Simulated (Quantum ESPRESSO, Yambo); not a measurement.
# Mg2Si (Fm-3m): Bethe-Salpeter spectra with Yambo, part 3 of 4

Aim: the absorption spectrum of Mg2Si (Fm-3m) with electron-hole interaction, and what each part of the kernel does.

Quantum ESPRESSO 7.5 and Yambo 5.3.0; PBE and many-body steps on it, plane waves. Known limits of the many-body steps: not at the basis limit; mesh may overstate the screening; coarse k mesh; bindings not settled in the k mesh.

So far. Step 8 (Triplet (no exchange term)): The lowest triplet lies at 2.190 eV; without spin-orbit coupling triplets are dark, so no spectrum is read. Step 9 (Empty states on the mesh, 6×6×6 mesh, 26 bands): On this mesh the gap is 0.203 eV.

## 11. k mesh (6×6×6)

This step: Bethe-Salpeter equation on PBE with a scissors shift, plane waves, norm-conserving pseudopotentials.

The input, bse6.in:

```
optics
bss
bse
em1s
dipoles
rim_cut
RandQpts= 1000000
RandGvec= 1 RL
Chimod= "HARTREE"
BSKmod= "SEX"
BSEmod= "resonant"
BSSmod= "d"
BSENGexx= 20 Ry
BSENGBlk= 4 Ry
% BSEQptR
 1 | 1 |
%
% BSEBands
 10 | 16 |
%
% BEnRange
 0 | 5 | eV
%
% BDmRange
 0.1 | 0.1 | eV
%
BEnSteps= 101
% BLongDir
 1 | 0 | 0 |
%
% BndsRnXs
 9 | 26 |
%
NGsBlkXs= 4 Ry
% LongDrXs
 1 | 1 | 1 |
%
% KfnQP_E
 0.498 | 1.0 | 1.0 |
%
WRbsWF
FFTGvecs= 34 Ry
```

Started as:

```console
$ OMP_NUM_THREADS=1 mpirun -n 4 yambo -F bse6.in -J bse6 -C bse6 > bse6.log
```

Output:

```text
 Yambo, version 5.3.0

 [02] CORE Variables Setup
 =========================

  [... cell, symmetries and grids as in the set-up ...]

  [02.05] Energies & Occupations
  ==============================

  [X] === General ===
  [X] Electronic Temperature                        :  0.000000  0.000000 [eV K]
  [X] Bosonic    Temperature                        :  0.000000  0.000000 [eV K]
  [X] Finite Temperature mode                       : no
  [X] El. density                                   :  0.37493E+24 [cm-3]
  [X] Fermi Level                                   :  5.863860 [eV]

  [X] === Gaps and Widths ===
  [X] Conduction Band Min                           :  0.202743 [eV]
  [X] Valence Band Max                              :  0.000000 [eV]
  [X] Filled Bands                                  :  12
  [X] Empty Bands                                   :  13  26
  [X] Direct Gap                                    :  1.861210 [eV]
  [X] Direct Gap localized at k                     :  1
  [X] Indirect Gap                                  :  0.202743 [eV]
  [X] Indirect Gap between kpts                     :   1  13
  [X] Last valence band width                       :  2.522388 [eV]
  [X] 1st conduction band width                     :  2.265102 [eV]

 [03] Transferred momenta grid and indexing
 ==========================================

 [BZ sampling] Q-grid is User defined and/or read from the database

 IBZ Q-points                                      :  16
 BZ  Q-points                                      :  216

 K/Q-points units:
 rlu = crystal or reduced units; cc = cartesian coordinates; iku = interal k-units

 Q [ 1]         [rlu]:  0.000000  0.000000  0.000000
 Q [ 2]         [rlu]:  0.94081E-17 -0.18347E-16  0.16667
[...]
Global Gauge                                     : length
  X matrix size                                    :   65
  X band range                                     :   9  26
  X e/h energy range                               : -1.000000 -1.000000 [eV]
  X Time ordering                                  : T
  X Hxc Kernel                                     : HARTREE
  X Drude frequency                                :  0.000000  0.000000
  X poles                                          :  100.0000 [o/o]
  RL vectors in the sum                            :  1471
  [r,Vnl] included                                 : yes
  Field direction                                  :  0.577350E-5  0.577350E-5  0.577350E-5
  BZ energy Double Grid                            : no
  BZ energy DbGd points                            : 0
  BZ Q point size factor                           : -1.000000
  X Optical Averaged directions                    : none

 [08] Bethe Salpeter Equation driver
 ===================================

  [08.01] Bethe Salpeter Equation @q1
  ===================================

   [08.01.01] Transition pre-analysis @q1
   ======================================

   [08.01.02] Transition Groups build-up @q1
   =========================================

   [BSK] Transition groups (total):   32
   [BSK] Size (resonant):  2592
   [BSK]         (total):  2592
   [BSK] N. of matrices :  1

   [08.01.03] Loading Dipoles @q1
   ==============================

   [08.01.04] Independent Particles properties @q1
   ===============================================

   ==========================================================

   [BSE] Exchange components :   701
   [BSE] Correlation components :    65   385

    [08.01.05.01] Screened interaction header I/O
    =============================================

    [08.01.05.02] Main kernel loop
    ==============================

    [08.01.05.03] Wave-Function Phases
    ==================================

    [BSE] WF phases found       :  59.91443 [o/o]

   [08.01.06] BSE solver(s) @q1
   ============================

   [08.01.07] Diago Solver @q1
   ===========================

 [11] Game Over & Game summary
```

Hardware: 4 MPI ranks of Arm Neoverse V1, shared host.

Numbers from this step:

| Item | Value |
| --- | --- |
| transitions in the window | 2592 |
| direct gap of the transition levels | 2.359 eV |
| lowest state | 2.278 eV |
| first strong exciton (over a fiftieth of the strongest listed) | 2.278 eV |
| binding of the lowest state below the direct gap | 0.08117 eV |
| Coulomb term of one mesh cell | 0.09079 eV |

The binding is 0.89 times the screened Coulomb term of one mesh cell (0.09 eV), so it is not shown settled.

The lowest state lies at 2.278 eV, 0.081 eV under the direct gap.

The ε₂ has structure finer than the step of the table below, so its rows give means over 0.2 eV, whole bins alone (the curve runs from 0 to 5 eV). Peaks (eV: height): BSE 2.35: 72.5, 2.70: 67.2, 3.00: 54.5; no electron-hole interaction 2.85: 71.2, 3.10: 77.2.

Field along x; broadening 0.1 eV; transition window only. Limits: finite bands, cutoff and mesh; exciton not shown settled in the k mesh. ε₂ against photon energy; means over each step:

```
photon energy (eV)    BSE  no electron-hole interaction
               0.2  0.394                         0.324
               0.4  0.468                         0.377
               0.6  0.565                         0.445
               0.8  0.697                         0.534
               1.0  0.884                         0.654
               1.2   1.16                         0.822
               1.4   1.61                          1.07
               1.6   2.40                          1.46
               1.8   4.08                          2.15
               2.0   8.99                          3.60
               2.2   34.1                          8.23
               2.4   65.5                          27.2
               2.6   59.7                          42.1
               2.8   54.9                          59.6
               3.0   48.2                          65.7
               3.2   24.0                          63.8
               3.4   9.83                          25.2
               3.6   10.3                          13.6
               3.8   11.1                          16.8
               4.0   7.05                          12.1
               4.2   4.86                          6.32
               4.4   5.55                          6.44
               4.6   7.21                          9.10
               4.8   4.55                          5.64
```

## 12. Triplet (no exchange term)

bse7.in, as its differences from bse6.in of step 11:

```diff
@@ -12,3 +12,3 @@
 BSSmod= "d"
-BSENGexx= 20 Ry
+BSENGexx= 1 RL
 BSENGBlk= 4 Ry
```

Started as:

```console
$ OMP_NUM_THREADS=1 mpirun -n 4 yambo -F bse7.in -J bse7,bse6_W -C bse7 > bse7.log
```

Output:

```text
 Yambo, version 5.3.0

 [02] CORE Variables Setup
 =========================

  [... cell, symmetries and grids as in the set-up ...]

  [02.05] Energies & Occupations
  ==============================

  [X] === General ===
  [X] Electronic Temperature                        :  0.000000  0.000000 [eV K]
  [X] Bosonic    Temperature                        :  0.000000  0.000000 [eV K]
  [X] Finite Temperature mode                       : no
  [X] El. density                                   :  0.37493E+24 [cm-3]
[...]
[06] Dipoles
 ============

  [06.01] Setup: observables and procedures
  =========================================

  [WARNING] [r,Vnl^pseudo] included in position and velocity dipoles.

  [WARNING] In case H contains other non local terms, these are neglected

 [07] Static Dielectric Matrix
 =============================

    [08.01.05.02] Main kernel loop
    ==============================

    [08.01.05.03] Wave-Function Phases
    ==================================

    [BSE] WF phases found       :  59.91443 [o/o]

   [08.01.06] BSE solver(s) @q1
   ============================

   [08.01.07] Diago Solver @q1
   ===========================

 [11] Game Over & Game summary
```

The lowest triplet lies at 2.263 eV; without spin-orbit coupling triplets are dark, so no spectrum is read.

## 13. Empty states on the mesh, 8×8×8 mesh, 26 bands

This step: Quantum ESPRESSO 7.5; DFT, PBE, plane waves, norm-conserving pseudopotentials.

The input, pw.in:

```
&control
  calculation = 'nscf'
  prefix = 'x'
  outdir = 'o'
  pseudo_dir = 'pseudo'
/
&system
  ibrav = 0
  nat = 3
  ntyp = 2
  ecutwfc = 76.0
  nbnd = 26
  force_symmorphic = .true.
/
&electrons
  conv_thr = 1e-9
  electron_maxstep = 80
  diago_full_acc = .true.
  diago_thr_init = 5e-6
/
ATOMIC_SPECIES
  Mg 24.305 Mg.upf
  Si 28.085 Si.upf
CELL_PARAMETERS angstrom
  -0.0000000000 3.1750000000 3.1750000000
  3.1750000000 -0.0000000000 3.1750000000
  3.1750000000 3.1750000000 -0.0000000000
ATOMIC_POSITIONS crystal
  Mg 0.2500000000 0.2500000000 0.2500000000
  Mg 0.7500000000 0.7500000000 0.7500000000
  Si 0.0000000000 0.0000000000 0.0000000000
K_POINTS automatic
  8 8 8 0 0 0
```

Started as:

```console
$ OMP_NUM_THREADS=1 mpirun -n 4 pw.x -nk 4 -in pw.in > pw.out
```

Output:

```text
[banner, memory and clock lines left out]
Program PWSCF v.7.5 starts

     Atomic positions and unit cell read from directory:
     o/x.save/

     Message from routine setup:
     using ibrav=0 with symmetry is DISCOURAGED, use correct ibrav instead

     G-vector sticks info

     bravais-lattice index     =            0
     lattice parameter (alat)  =       8.4851  a.u.
     unit-cell volume          =     431.9742 (a.u.)^3
     number of atoms/cell      =            3
     number of atomic types    =            2
     number of electrons       =        24.00
[...]
11.5363  11.5363  12.3402  13.1680  13.1680  13.1680  17.0719  22.8712
    22.8712  22.8712

          k = 0.0884 0.0884-0.0884 (  4840 PWs)   bands (ev):

[...]
21.3729  21.5168

          k = 0.1768 0.1768-0.1768 (  4822 PWs)   bands (ev):

[...]
-2.7151   3.0718   5.4315   5.4315   7.5164   8.8820   8.8820  10.6877
    10.9161  10.9161  12.0582  15.1130  16.2954  16.2954  18.7438  18.7438
    19.2743  19.8716

          k = 0.2652 0.2652-0.2652 (  4831 PWs)   bands (ev):

     [... further k-points ...]

     highest occupied, lowest unoccupied level (ev):     5.8639    6.0666

     XML data file, pseudopotentials, collected wavefunctions
```

Wall time 6.7 s (4 MPI ranks); peak memory 0.25 GiB; 26 s of CPU time.

Numbers from this step:

- gap: 0.2027 eV
- k of the valence top: 0, 0, 0
- k of the conduction bottom: 0, -0.5, -0.5
- least direct gap: 1.861 eV
- k points computed: 29
- lowest point of the top converged band, above the valence top: 13.31 eV

On this mesh the gap is 0.203 eV.

## 14. Conversion and set-up

This step: Yambo 5.3.0; conversion and set-up on PBE, plane waves, norm-conserving pseudopotentials.

Started as:

```console
$ (cd o/x.save; p2y > p2y.log; mv SAVE ../..); yambo > setup.log
```

Output:

```text
 Yambo, version 5.3.0

 [02] CORE Variables Setup
 =========================

  [02.01] Unit cells
  ==================

  Cell kind             :  FCC
  Atoms in the cell     :  Mg  Si
  number of Mg atoms    :  2
  number of Si atoms    :  1

  List of atomic masses
  Mass of Mg    :  24.30500
  Mass of Si    :  28.08500

  List of atomic coordinates    : [cc]
  Mg1       :  2.999940  2.999940  2.999940  order 1
  Mg2       :  8.999821  8.999821  8.999821  order 2
  Si1       :  0.000000  0.000000  0.000000  order 3

[...]
Q [ 1]         [rlu]:  0.000000  0.000000  0.000000
 Q [ 2]         [rlu]: -0.27265E-17 -0.27265E-17  0.12500
 Q [ 3]         [rlu]: -0.54531E-17 -0.54531E-17  0.25000
[...]
Q [ 8]         [rlu]: -0.54531E-17  0.12500      0.37500
 Q [ 9]         [rlu]:  0.17073E-16  0.12500      0.50000
 Q [10]         [rlu]:  0.10906E-16  0.12500     -0.37500
     [... 17 further rows ...]
 Q [28]         [rlu]:  0.125000 -0.500000 -0.375000
 Q [29]         [rlu]:  0.250000 -0.500000 -0.250000

  [03.01] X indexes
  =================

   [03.01.01] Sigma indexes
   ========================

 [06] Game Over & Game summary
```

Hardware: 1 MPI rank.

## 15. k mesh (8×8×8)

This step: Bethe-Salpeter equation on PBE with a scissors shift, plane waves, norm-conserving pseudopotentials.

bse9.in, as its differences from bse7.in of step 12:

```diff
@@ -12,3 +12,3 @@
 BSSmod= "d"
-BSENGexx= 1 RL
+BSENGexx= 20 Ry
 BSENGBlk= 4 Ry
@@ -18,3 +18,3 @@
 % BSEBands
- 10 | 16 |
+ 10 | 14 |
 %
```

Started as:

```console
$ OMP_NUM_THREADS=1 mpirun -n 4 yambo -F bse9.in -J bse9 -C bse9 > bse9.log
```

Output:

```text
 Yambo, version 5.3.0

 [02] CORE Variables Setup
 =========================

  [... cell, symmetries and grids as in the set-up ...]

  [02.05] Energies & Occupations
  ==============================

  [X] === General ===
  [X] Electronic Temperature                        :  0.000000  0.000000 [eV K]
  [X] Bosonic    Temperature                        :  0.000000  0.000000 [eV K]
  [X] Finite Temperature mode                       : no
  [X] El. density                                   :  0.37493E+24 [cm-3]
[...]
[08.01.04] Independent Particles properties @q1
   ===============================================

   ==========================================================

   [BSE] Exchange components :   701
   [BSE] Correlation components :    65   385

    [08.01.05.01] Screened interaction header I/O
    =============================================

    [08.01.05.02] Main kernel loop
    ==============================

    [08.01.05.03] Wave-Function Phases
    ==================================

    [BSE] WF phases found       :  74.23851 [o/o]

   [08.01.06] BSE solver(s) @q1
   ============================

   [08.01.07] Diago Solver @q1
   ===========================

 [11] Game Over & Game summary
```

This step gave:

* transitions in the window: 3072
* direct gap of the transition levels: 2.359 eV
* lowest state: 2.289 eV
* first strong exciton (over a fiftieth of the strongest listed): 2.289 eV
* binding of the lowest state below the direct gap: 0.07007 eV
* Coulomb term of one mesh cell: 0.08052 eV

The binding is 0.87 times the screened Coulomb term of one mesh cell (0.08 eV), so it is not shown settled.

The lowest state lies at 2.289 eV, 0.070 eV under the direct gap.

The window of bands is narrower than in the first exciton run, so this row is not like for like with it.

The program warns that the window of bands cuts a degenerate level, which breaks the symmetry of states and spectrum.

## 16. Triplet (no exchange term)

bse10.in, as its differences from bse9.in of step 15:

```diff
@@ -12,3 +12,3 @@
 BSSmod= "d"
-BSENGexx= 20 Ry
+BSENGexx= 1 RL
 BSENGBlk= 4 Ry
```

Started as:

```console
$ OMP_NUM_THREADS=1 mpirun -n 4 yambo -F bse10.in -J bse10,bse9_W -C bse10 > bse10.log
```

Output:

```text
 Yambo, version 5.3.0

 [02] CORE Variables Setup
 =========================

  [... cell, symmetries and grids as in the set-up ...]

  [02.05] Energies & Occupations
  ==============================

  [X] === General ===
  [X] Electronic Temperature                        :  0.000000  0.000000 [eV K]
  [X] Bosonic    Temperature                        :  0.000000  0.000000 [eV K]
  [X] Finite Temperature mode                       : no
  [X] El. density                                   :  0.37493E+24 [cm-3]
[...]
[06] Dipoles
 ============

  [06.01] Setup: observables and procedures
  =========================================

  [WARNING] [r,Vnl^pseudo] included in position and velocity dipoles.

  [WARNING] In case H contains other non local terms, these are neglected

 [07] Static Dielectric Matrix
 =============================

    [08.01.05.02] Main kernel loop
    ==============================

    [08.01.05.03] Wave-Function Phases
    ==================================

    [BSE] WF phases found       :  74.23851 [o/o]

   [08.01.06] BSE solver(s) @q1
   ============================

   [08.01.07] Diago Solver @q1
   ===========================

 [11] Game Over & Game summary
```

Hardware: 4 MPI ranks.

The lowest triplet lies at 2.285 eV; without spin-orbit coupling triplets are dark, so no spectrum is read.

The program warns that the window of bands cuts a degenerate level, which breaks the symmetry of states and spectrum.

## 17. Empty states on the mesh, 10×10×10 mesh, 26 bands

This step: Quantum ESPRESSO 7.5; DFT, PBE, plane waves, norm-conserving pseudopotentials.

Changes to pw.in since step 13:

```diff
@@ -32,2 +32,2 @@
 K_POINTS automatic
-  8 8 8 0 0 0
+  10 10 10 0 0 0
```

Started as:

```console
$ OMP_NUM_THREADS=1 mpirun -n 4 pw.x -nk 4 -in pw.in > pw.out
```

Output:

```text
[banner, memory and clock lines left out]
Program PWSCF v.7.5 starts

     Atomic positions and unit cell read from directory:
     o/x.save/

     Message from routine setup:
     using ibrav=0 with symmetry is DISCOURAGED, use correct ibrav instead

     G-vector sticks info

     bravais-lattice index     =            0
     lattice parameter (alat)  =       8.4851  a.u.
     unit-cell volume          =     431.9742 (a.u.)^3
     number of atoms/cell      =            3
     number of atomic types    =            2
     number of electrons       =        24.00
[...]
11.5363  11.5363  12.3402  13.1680  13.1680  13.1680  17.0719  22.8712
    22.8712  22.8712

          k = 0.0707 0.0707-0.0707 (  4843 PWs)   bands (ev):

[...]
21.8566  21.8973

          k = 0.1414 0.1414-0.1414 (  4831 PWs)   bands (ev):

[...]
-2.9028   3.7144   5.5401   5.5401   7.6741   8.8958   8.8958  10.1011
    10.7448  10.7448  12.2392  14.2465  15.4396  15.4396  18.8709  19.7974
    19.7974  20.3168

          k = 0.2121 0.2121-0.2121 (  4828 PWs)   bands (ev):

     [... further k-points ...]

     highest occupied, lowest unoccupied level (ev):     5.8639    6.0666

     XML data file, pseudopotentials, collected wavefunctions
```

The job ended after 9.5 s (4 MPI ranks; peak memory 0.25 GiB).

This step gave:

```yaml
gap: 0.2027 eV
k_of_the_valence_top: 0, 0, 0
k_of_the_conduction_bottom: 0, -0.5, -0.5
least_direct_gap: 1.861 eV
k_points_computed: 47
lowest_point_of_the_top_converged_band_above_the_valence_top: 13.23 eV
```

On this mesh the gap is 0.203 eV.

## 18. Conversion and set-up

This step: Yambo 5.3.0; conversion and set-up on PBE, plane waves, norm-conserving pseudopotentials.

Started as:

```console
$ (cd o/x.save; p2y > p2y.log; mv SAVE ../..); yambo > setup.log
```

Output:

```text
 Yambo, version 5.3.0

 [02] CORE Variables Setup
 =========================

  [02.01] Unit cells
  ==================

  Cell kind             :  FCC
  Atoms in the cell     :  Mg  Si
  number of Mg atoms    :  2
  number of Si atoms    :  1

  List of atomic masses
  Mass of Mg    :  24.30500
  Mass of Si    :  28.08500

  List of atomic coordinates    : [cc]
  Mg1       :  2.999940  2.999940  2.999940  order 1
  Mg2       :  8.999821  8.999821  8.999821  order 2
  Si1       :  0.000000  0.000000  0.000000  order 3

[...]
Q [ 1]         [rlu]:  0.000000  0.000000  0.000000
 Q [ 2]         [rlu]:  0.90720E-18  0.90720E-18  0.10000
 Q [ 3]         [rlu]:  0.11887E-17  0.11887E-17  0.20000
[...]
Q [ 8]         [rlu]:  0.14159E-16  0.10000      0.20000
 Q [ 9]         [rlu]:  0.14441E-16  0.10000      0.30000
 Q [10]         [rlu]:  0.16912E-16  0.10000      0.40000
     [... 35 further rows ...]
 Q [46]         [rlu]:  0.200000  0.400000 -0.300000
 Q [47]         [rlu]:  0.200000 -0.500000 -0.300000

  [03.01] X indexes
  =================

   [03.01.01] Sigma indexes
   ========================

 [06] Game Over & Game summary
```

(Part 3 of 4 ends here.)

[Paths, hosts, dates, memory and timing lines, banners, echoed tables and standing remarks are left out of the program output.]

[Logs are printed without paths, hosts, clocks, repeated set-up lines and the standing remarks that a program may print on its own settings, such as how far it seeks lower states.]

[Runs of the session that timed out or met a known fault of the program may be left out.]

[Hosts, paths, dates, database ids (printed as entryN), source tags and the programs' standing remarks are cut or masked in the printed files.]
